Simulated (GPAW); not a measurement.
```json
{"subject": "BeTe (P6_3mc): one start, several treatments of the self-energy", "lattice_ang": [[3.9966, -0.0, 0.0], [-1.9983, 3.4612, 0.0], [0.0, 0.0, 6.5868]], "atoms": [["Be", 0.6667, 0.3333, 0.5004], ["Be", 0.3333, 0.6667, 0.0004], ["Te", 0.6667, 0.3333, 0.8746], ["Te", 0.3333, 0.6667, 0.3746]], "method": "DFT, LDA, plane waves, PAW (and 3 further levels or steps)", "program": "GPAW 26.7.0", "settings_of_one_run": "cutoff 600 eV, GPAW PAW setups 1.2.1 data release, 3×3×2 k-mesh, nbands 428", "cost": "6 runs, 6.2 min in all on 4 MPI ranks of Intel Xeon Platinum 8488C (Sapphire Rapids), shared host (the runs of this entry)", "notes": "The cell and positions are those that the Materials Project relaxed with its own functionals (PBE, PBE+U or r2SCAN), kept fixed. This is not the form that BeTe usually takes at ambient conditions. Limits: no spin-orbit coupling. Bands and cutoff are finite, so the gap is not at the basis limit. The miss can reach some tenths of an eV and take either sign; the mesh is an error of its own. The 3×3×2 mesh is coarse for this cell, which bears on the long-range parts of exchange and screening.", "results": {"g0w0_godby_needs_plasmon_pole": "2.915 eV", "one_shot_hse06": "3.017 eV", "g0w0_extrapolated_in_the_cutoff": "3.093 eV", "one_shot_hartree_fock": "8.001 eV", "g0w0_full_frequency_hilbert_transform": "2.962 eV", "known_limits": "not at the basis limit; no spin-orbit coupling; coarse k mesh"}}
```

[Paths, hosts, dates, memory and timing lines, banners, echoed tables and standing remarks are left out of the program output.]

[Logs are printed without paths, hosts, clocks, repeated set-up lines and the standing remarks that a program may print on its own settings, such as how far it seeks lower states.]

[Runs of the session that timed out or met a known fault of the program may be left out.]

[Hosts, paths, dates, database ids (printed as entryN), source tags and the programs' standing remarks are cut or masked in the printed files.]
